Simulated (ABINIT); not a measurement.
**K2Se (Fm-3m): G0W0 with ABINIT, start to end**

Aim: the G0W0 gap of K2Se (Fm-3m) on LDA, step by step.

Method: LDA and many-body steps on it, plane waves, in ABINIT 10.8.3.

### Step 1. Starting point

It takes space group Fm-3m (No. 225, cubic). Conventional cell: a = 7.676 Å, b = 7.676 Å, c = 7.676 Å, α = 90.00°, β = 90.00°, γ = 90.00°. Nearest to K lie 4 Se at 3.32 Å. Se has 8 K at 3.32 Å nearest. Farther neighbours and most contacts between anions are not listed.

The cell and positions come from the Crystallography Open Database and are kept as given unless a step says otherwise.

### Step 2. Ground state

This step: ABINIT 10.8.3; DFT, LDA, plane waves, norm-conserving pseudopotentials.

The ground-state density comes first.

File run.abi:

```
acell 3*1.0 Angstrom
rprim 
  -0.000000000000 3.838000000000 3.838000000000
  3.838000000000 -0.000000000000 3.838000000000
  3.838000000000 3.838000000000 -0.000000000000
ntypat 2
znucl 19 34
natom 3
typat 1 1 2
xred 
  0.250000000000 0.250000000000 0.250000000000
  0.750000000000 0.750000000000 0.750000000000
  0.000000000000 0.000000000000 0.000000000000
pp_dirpath "pseudos"
pseudos "K.upf, Se.upf"
ecut 39
ngkpt 6 6 6
nshiftk 1
shiftk 0 0 0
kptopt 1
chksymbreak 0
nband 22
occopt 1
tolvrs 1e-10
nstep 60
prtwf 0
optforces 0
optstress 0
indata_prefix "in"
outdata_prefix "out"
tmpdata_prefix "tmp"
```

Run with:

```sh
$ OMP_NUM_THREADS=1 mpirun -n 4 abinit run.abi > log
```

Numbers of over 12 decimals in the logs are rounded to 6 here.

Log:

```text
.Version 10.8.3 of ABINIT. v10.8.2 released Aug 2026.

 Symmetries : space group Fm -3 m (#225); Bravais cF (face-center cubic)
================================================================================
 Values of the parameters that define the memory need of the present run
     intxc =       0    ionmov =       0      iscf =       7    lmnmax =       6
     lnmax =       6     mgfft =      60  mpssoang =       3    mqgrid =    3001
     natom =       3  nloc_mem =       1    nspden =       1   nspinor =       1
    nsppol =       1      nsym =      48    n1xccc =    2501    ntypat =       2
    occopt =       1   xclevel =       1
-    mband =          22        mffmem =           1         mkmem =           4
       mpw =        8932          nfft =      216000          nkpt =          16
================================================================================
  Rough estimation (10% accuracy) of disk space for files :
================================================================================

--------------------------------------------------------------------------------
------------- Echo of variables that govern the present computation ------------
--------------------------------------------------------------------------------
 -outvars: echo values of preprocessed input variables --------
            acell      1.8897261259E+00  1.8897261259E+00  1.8897261259E+00 Bohr

      chksymbreak           0
             ecut      3.90000000E+01 Hartree
-          fftalg         312

              ixc       -1012
              kpt      0.00000000E+00  0.00000000E+00  0.00000000E+00
                       1.66666667E-01  0.00000000E+00  0.00000000E+00
                       3.33333333E-01  0.00000000E+00  0.00000000E+00
                       5.00000000E-01  0.00000000E+00  0.00000000E+00
                       1.66666667E-01  1.66666667E-01  0.00000000E+00
                       3.33333333E-01  1.66666667E-01  0.00000000E+00
                       5.00000000E-01  1.66666667E-01  0.00000000E+00
                      -3.33333333E-01  1.66666667E-01  0.00000000E+00
                      -1.66666667E-01  1.66666667E-01  0.00000000E+00
   [... 5 further rows ...]
                      -3.33333333E-01  3.33333333E-01  1.66666667E-01
                      -3.33333333E-01  5.00000000E-01  1.66666667E-01
         kptrlatt        6    0    0      0    6    0      0    0    6
          kptrlen      6.15417846E+01
P           mkmem           4
            natom           3
            nband          22
            ngfft          60      60      60
             nkpt          16
            nstep          60
             nsym          48
           ntypat           2
              occ      2.000000  2.000000  2.000000  2.000000  2.000000  2.000000
                       2.000000  2.000000  2.000000  2.000000  2.000000  2.000000
                       2.000000  2.000000  2.000000  2.000000  2.000000  0.000000
                       0.000000  0.000000  0.000000  0.000000
        optforces           0
        optstress           0
            prtwf           0
            rprim     -0.0000000000E+00  3.8380000000E+00  3.8380000000E+00
[...]
spgroup         225

           tolvrs      1.00000000E-10

             xred      2.5000000000E-01  2.5000000000E-01  2.5000000000E-01
[...]
znucl       19.00000   34.00000

================================================================================

 chkinp: Checking input parameters for consistency.

================================================================================
== DATASET  1 ==================================================================
-   mpi_nproc: 4, omp_nthreads: 1 (-1 if OMP is not activated)

--- !DatasetInfo
iteration_state: {dtset: 1, }
dimensions: {natom: 3, nkpt: 16, mband: 22, nsppol: 1, nspinor: 1, nspden: 1, mpw: 8932, }
cutoff_energies: {ecut:  39.0, pawecutdg:  -1.0, }
electrons: {nelect:   3.40000000E+01, charge:   0.00000000E+00, occopt:   1.00000000E+00, tsmear:   1.00000000E-02, }

 Real(R)+Recip(G) space primitive vectors, cartesian coordinates (Bohr,Bohr^-1):
 R(1)=  0.0000000  7.2527689  7.2527689  G(1)= -0.0689392  0.0689392  0.0689392
 R(2)=  7.2527689  0.0000000  7.2527689  G(2)=  0.0689392 -0.0689392  0.0689392
 R(3)=  7.2527689  7.2527689  0.0000000  G(3)=  0.0689392  0.0689392 -0.0689392
 Unit cell volume ucvol=  7.6302982E+02 bohr^3
 Angles (23,13,12)=  6.00000000E+01  6.00000000E+01  6.00000000E+01 degrees

 getcut: wavevector=  0.0000  0.0000  0.0000  ngfft=  60  60  60
         ecut(hartree)=     39.000   => boxcut(ratio)=   2.08082

--- Pseudopotential description ------------------------------------------------
- K Generated using ONCVPSP code by D. R. Hamann
- 19.00000   9.00000  180309                  znucl, zion, pspdat
12 -1012 2 -1 2170                            pspcod,pspxc,lmax,lloc,mmax
     nproj     2     2     2
  pspatm : epsatm=    8.21740868
         --- l  ekb(1:nproj) -->
[...]
pspatm: atomic psp has been read  and splines computed

- Se Generated using ONCVPSP code by D. R. Hamann
- 34.00000  16.00000  180309                  znucl, zion, pspdat
12 -1012 2 -1 1198                            pspcod,pspxc,lmax,lloc,mmax
     nproj     2     2     2
  pspatm : epsatm=   28.37707470
         --- l  ekb(1:nproj) -->
[...]
pspatm: atomic psp has been read  and splines computed

   1.52360433E+03                                ecore*ucvol(ha*bohr**3)
--------------------------------------------------------------------------------

_setup2: Arith. and geom. avg. npw (full set) are    8877.792    8877.770

================================================================================

--- !BeginCycle
iteration_state: {dtset: 1, }
solver: {iscf: 7, nstep: 60, nline: 4, wfoptalg: 0, }
tolerances: {tolvrs: 1.00E-10, }

     iter   Etot(hartree)      deltaE(h)  residm     vres2
 ETOT  1  -178.52041791773    -1.785E+02 1.860E+00 1.420E+02
 ETOT  2  -181.00185204225    -2.481E+00 2.534E-02 1.775E+03
 ETOT  3  -181.08222690816    -8.037E-02 6.084E-03 8.040E+02
 ETOT  4  -181.14332685627    -6.110E-02 4.419E-03 3.369E+01
 ETOT  5  -181.14470661167    -1.380E-03 5.557E-03 1.923E+01
 ETOT  6  -181.14614306696    -1.436E-03 3.365E-03 2.624E-01
 ETOT  7  -181.14614982210    -6.755E-06 2.580E-03 1.542E-01
 ETOT  8  -181.14616276686    -1.294E-05 2.900E-03 7.640E-05
 ETOT  9  -181.14616249383     2.730E-07 2.208E-03 4.053E-03
 ETOT 10  -181.14616281624    -3.224E-07 1.016E-03 1.472E-07
 ETOT 11  -181.14616281719    -9.447E-10 1.451E-03 4.660E-08
 ETOT 12  -181.14616281722    -3.109E-11 4.831E-04 4.747E-08
 ETOT 13  -181.14616281722     3.126E-12 5.519E-04 2.999E-08
 ETOT 14  -181.14616281721     1.074E-11 3.823E-04 2.819E-10
 ETOT 15  -181.14616281725    -4.246E-11 1.901E-04 4.459E-11

 At SCF step   15       vres2   =  4.46E-11 < tolvrs=  1.00E-10 =>converged.

--- !ResultsGS
iteration_state: {dtset: 1, }
comment   : Summary of ground state results
lattice_vectors:
- [ -0.0000000,   7.2527689,   7.2527689, ]
- [  7.2527689,  -0.0000000,   7.2527689, ]
- [  7.2527689,   7.2527689,  -0.0000000, ]
lattice_lengths: [  10.25696,   10.25696,   10.25696, ]
lattice_angles: [ 60.000,  60.000,  60.000, ] # degrees, (23, 13, 12)
lattice_volume:   7.6302982E+02
convergence: {deltae: -4.246E-11, res2:  4.459E-11, residm:  1.901E-04, diffor:  0.000E+00, }
etotal    :  -1.81146163E+02
entropy   :   0.00000000E+00
fermie    :   3.98881822E-02
cartesian_stress_tensor: null
pressure_GPa: null
xred      :
- [  2.5000E-01,   2.5000E-01,   2.5000E-01,  K]
- [  7.5000E-01,   7.5000E-01,   7.5000E-01,  K]
- [  0.0000E+00,   0.0000E+00,   0.0000E+00, Se]
cartesian_forces: null
force_length_stats: {min: null, max: null, mean: null, }

 Integrated electronic density in atomic spheres:
 ------------------------------------------------
 Atom  Sphere_radius  Integrated_density
[...]
2        2.00000          6.90549836
    3        2.00000         13.22928972
================================================================================

 ----iterations are completed or convergence reached----

 Mean square residual over all n,k,spin=   14.387E-07; max=  19.010E-05
 reduced coordinates (array xred) for    3 atoms
       0.250000000000      0.250000000000      0.250000000000
       0.750000000000      0.750000000000      0.750000000000
       0.000000000000      0.000000000000      0.000000000000
 rms dE/dt=  0.0000E+00; max dE/dt=  0.0000E+00; dE/dt below (all hartree)
    1       0.000000000000      0.000000000000      0.000000000000
    2       0.000000000000      0.000000000000      0.000000000000
    3       0.000000000000      0.000000000000      0.000000000000

 cartesian coordinates (angstrom) at end:
    1      1.919000     1.919000     1.919000
    2      5.757000     5.757000     5.757000
    3      0.000000     0.000000     0.000000
 length scales=  1.889726125908  1.889726125908  1.889726125908 bohr
              =  1.000000000000  1.000000000000  1.000000000000 angstroms
 prteigrs : about to open file out_EIG
 Fermi (or HOMO) energy (hartree) =   0.03989   Average Vxc (hartree)=  -0.28746
 Eigenvalues (hartree) for nkpt=  16  k points:
 kpt#   1, nband= 22, wtk=  0.00463, kpt=  0.0000  0.0000  0.0000 (reduced coord)
  -1.61657   -1.61657   -1.61657   -1.61648   -1.61648   -1.02562   -1.02347   -0.42933
  -0.42933   -0.42933   -0.42238   -0.42238   -0.42238   -0.33134    0.03468    0.03468
   0.03468    0.10955    0.22943    0.22943    0.30282    0.30302
 prteigrs : prtvol=0 or 1, do not print more k-points.

--- !EnergyTerms
iteration_state     : {dtset: 1, }
comment             : Components of total free energy in Hartree
kinetic             :  9.88171538293995E+01
hartree             :  6.16234605575902E+01
xc                  : -3.63174443364051E+01
Ewald energy        : -8.80672002107476E+01
psp_core            :  1.99678216655077E+00
local_psp           : -1.76903966252799E+02
non_local_psp       : -4.22949485708371E+01
total_energy        : -1.81146162817248E+02
total_energy_eV     : -4.92923820339751E+03
band_energy         : -2.58530661152746E+01

== END DATASET(S) ==============================================================
================================================================================

 -outvars: echo values of variables after computation  --------
           etotal     -1.8114616282E+02
            nband          22
             nkpt          16
          spgroup         225
 [... the other variables as echoed above ...]

 Calculation completed.
```

It took 42 s on 4 MPI ranks of Intel Xeon Platinum 8488C (Sapphire Rapids), shared host; peak memory 0.52 GiB; 2.8 min of CPU time.

Numbers from this step:

| Quantity | Value |
| --- | --- |
| total energy | -4929.2382 eV |
| gap | 1.896 eV |
| k of the valence top | 0.5, 0.5, 0 |
| k of the conduction bottom | 0, 0, 0 |
| least direct gap | 2.037 eV |

The gap is indirect, with the least direct gap 0.14 eV higher.

### Step 3. Empty states on the mesh, 2×2×2 mesh, 78 bands

The sums over transitions need many empty states on a uniform mesh; this step solves for them.

run.abi, as its differences from that of step 2:

```diff
@@ -16,3 +16,3 @@
 ecut 39
-ngkpt 6 6 6
+ngkpt 2 2 2
 nshiftk 1
@@ -21,9 +21,10 @@
 chksymbreak 0
-nband 22
-occopt 1
-tolvrs 1e-10
+iscf -2
+irdden 1
+istwfk *1
+nband 78
+nbdbuf 6
+tolwfr 1e-09
 nstep 60
-prtwf 0
-optforces 0
-optstress 0
+prtvol 0
 indata_prefix "in"
```

Log:

```text
.Version 10.8.3 of ABINIT. v10.8.2 released Aug 2026.

 Symmetries : space group Fm -3 m (#225); Bravais cF (face-center cubic)
[... echo of the input left out ...]
== DATASET  1 ==================================================================
-   mpi_nproc: 4, omp_nthreads: 1 (-1 if OMP is not activated)
-    --> not optimal distribution: autoparal keyword recommended in input file <--

--- !DatasetInfo
iteration_state: {dtset: 1, }
dimensions: {natom: 3, nkpt: 3, mband: 78, nsppol: 1, nspinor: 1, nspden: 1, mpw: 8904, }
cutoff_energies: {ecut:  39.0, pawecutdg:  -1.0, }
electrons: {nelect:   3.40000000E+01, charge:   0.00000000E+00, occopt:   1.00000000E+00, tsmear:   1.00000000E-02, }

 Real(R)+Recip(G) space primitive vectors, cartesian coordinates (Bohr,Bohr^-1):
 R(1)=  0.0000000  7.2527689  7.2527689  G(1)= -0.0689392  0.0689392  0.0689392
 R(2)=  7.2527689  0.0000000  7.2527689  G(2)=  0.0689392 -0.0689392  0.0689392
 R(3)=  7.2527689  7.2527689  0.0000000  G(3)=  0.0689392  0.0689392 -0.0689392
 Unit cell volume ucvol=  7.6302982E+02 bohr^3
 Angles (23,13,12)=  6.00000000E+01  6.00000000E+01  6.00000000E+01 degrees

 getcut: wavevector=  0.0000  0.0000  0.0000  ngfft=  60  60  60
         ecut(hartree)=     39.000   => boxcut(ratio)=   2.08082

--- Pseudopotential description ------------------------------------------------
- K Generated using ONCVPSP code by D. R. Hamann
- 19.00000   9.00000  180309                  znucl, zion, pspdat
12 -1012 2 -1 2170                            pspcod,pspxc,lmax,lloc,mmax
     nproj     2     2     2
  pspatm : epsatm=    8.21740868
         --- l  ekb(1:nproj) -->
             0   10.940065    0.829722
             1    4.437415    0.568178
             2   -3.386874   -1.066382
 pspatm: atomic psp has been read  and splines computed

- Se Generated using ONCVPSP code by D. R. Hamann
- 34.00000  16.00000  180309                  znucl, zion, pspdat
12 -1012 2 -1 1198                            pspcod,pspxc,lmax,lloc,mmax
     nproj     2     2     2
  pspatm : epsatm=   28.37707470
         --- l  ekb(1:nproj) -->
[...]
pspatm: atomic psp has been read  and splines computed

--------------------------------------------------------------------------------

================================================================================
 prteigrs : about to open file out_EIG
 Non-SCF case, kpt    1 (  0.00000  0.00000  0.00000), residuals and eigenvalues=
  4.53E-10  4.54E-10  3.88E-10  3.06E-10  3.95E-10  3.10E-10  3.12E-10  3.09E-10
  3.89E-10  8.37E-10  2.14E-10  3.15E-10  6.90E-10  1.21E-10  2.03E-10  3.73E-10
  8.08E-10  4.16E-10  1.65E-10  2.80E-10  2.27E-10  3.66E-10  7.40E-10  1.66E-10
[...]
2.75E-10  4.45E-10  9.03E-10  1.22E-08  4.49E-05  4.38E-05
 -1.6166E+00 -1.6166E+00 -1.6166E+00 -1.6165E+00 -1.6165E+00 -1.0256E+00
 -1.0235E+00 -4.2933E-01 -4.2933E-01 -4.2933E-01 -4.2238E-01 -4.2238E-01
[...]
1.1756E+00  1.1756E+00  1.1756E+00  1.2599E+00  1.2601E+00  1.2603E+00
 prteigrs : prtvol=0 or 1, do not print more k-points.

--- !ResultsGS
iteration_state: {dtset: 1, }
comment   : Summary of ground state results
lattice_vectors:
- [ -0.0000000,   7.2527689,   7.2527689, ]
- [  7.2527689,  -0.0000000,   7.2527689, ]
- [  7.2527689,   7.2527689,  -0.0000000, ]
lattice_lengths: [  10.25696,   10.25696,   10.25696, ]
lattice_angles: [ 60.000,  60.000,  60.000, ] # degrees, (23, 13, 12)
lattice_volume:   7.6302982E+02
convergence: {deltae:  0.000E+00, res2:  0.000E+00, residm:  9.855E-10, diffor:  0.000E+00, }
etotal    :  -1.81146163E+02
entropy   :   0.00000000E+00
fermie    :   3.98881822E-02
cartesian_stress_tensor: null
pressure_GPa: null
xred      :
- [  2.5000E-01,   2.5000E-01,   2.5000E-01,  K]
- [  7.5000E-01,   7.5000E-01,   7.5000E-01,  K]
- [  0.0000E+00,   0.0000E+00,   0.0000E+00, Se]
cartesian_forces: null
force_length_stats: {min: null, max: null, mean: null, }

 Integrated electronic density in atomic spheres:
 ------------------------------------------------
 Atom  Sphere_radius  Integrated_density
[...]
================================================================================

 ----iterations are completed or convergence reached----

 Mean square residual over all n,k,spin=   50.253E-11; max=  98.553E-11
 reduced coordinates (array xred) for    3 atoms
[...]
0.750000000000      0.750000000000      0.750000000000
       0.000000000000      0.000000000000      0.000000000000

 cartesian coordinates (angstrom) at end:
    1      1.919000     1.919000     1.919000
    2      5.757000     5.757000     5.757000
    3      0.000000     0.000000     0.000000
 length scales=  1.889726125908  1.889726125908  1.889726125908 bohr
              =  1.000000000000  1.000000000000  1.000000000000 angstroms
 prteigrs : about to open file out_EIG
 Eigenvalues (hartree) for nkpt=   3  k points:
 kpt#   1, nband= 78, wtk=  0.12500, kpt=  0.0000  0.0000  0.0000 (reduced coord)
[...]
0.93329    0.93329    0.94585    0.94585    0.94585    0.96811    0.97058    0.97058
   0.97058    1.00306    1.08217    1.08217    1.08217    1.16410    1.16410    1.16410
   1.17563    1.17563    1.17563    1.25987    1.26006    1.26032
 prteigrs : prtvol=0 or 1, do not print more k-points.

== END DATASET(S) ==============================================================
================================================================================

 -outvars: echo values of variables after computation  --------
            nband          78
             nkpt           3
          spgroup         225
 [... the other variables as echoed above ...]

 Calculation completed.
```

Run time: 23 s. Hardware: 4 MPI ranks; peak memory 0.4 GiB; 91 s of CPU time.

This step gave:

```yaml
gap: 1.896 eV
k_of_the_valence_top: 0.5, 0.5, 0
k_of_the_conduction_bottom: 0, 0, 0
least_direct_gap: 2.037 eV
k_points_computed: 3
lowest_point_of_the_top_converged_band_above_the_valence_top: 30.59 eV
```

On this mesh the gap is 1.896 eV.

[end of part 1 of 2]

[Paths, hosts, dates, memory and timing lines, banners, echoed tables and standing remarks are left out of the program output.]

[Logs are printed without paths, hosts, clocks, repeated set-up lines and the standing remarks that a program may print on its own settings, such as how far it seeks lower states.]

[Runs of the session that timed out or met a known fault of the program may be left out.]

[Hosts, paths, dates, database ids (printed as entryN), source tags and the programs' standing remarks are cut or masked in the printed files.]

[G0W0 gaps are taken among the corrected bands and points alone; a level outside them can change the order at an edge.]

[Where the unnamed code stands beside ABINIT at settings called matched, ABINIT's density can come from a denser mesh and the files from another edition; pairs whose starting gaps differed by over 0.03 eV were left out, so agreement reads better than it is.]
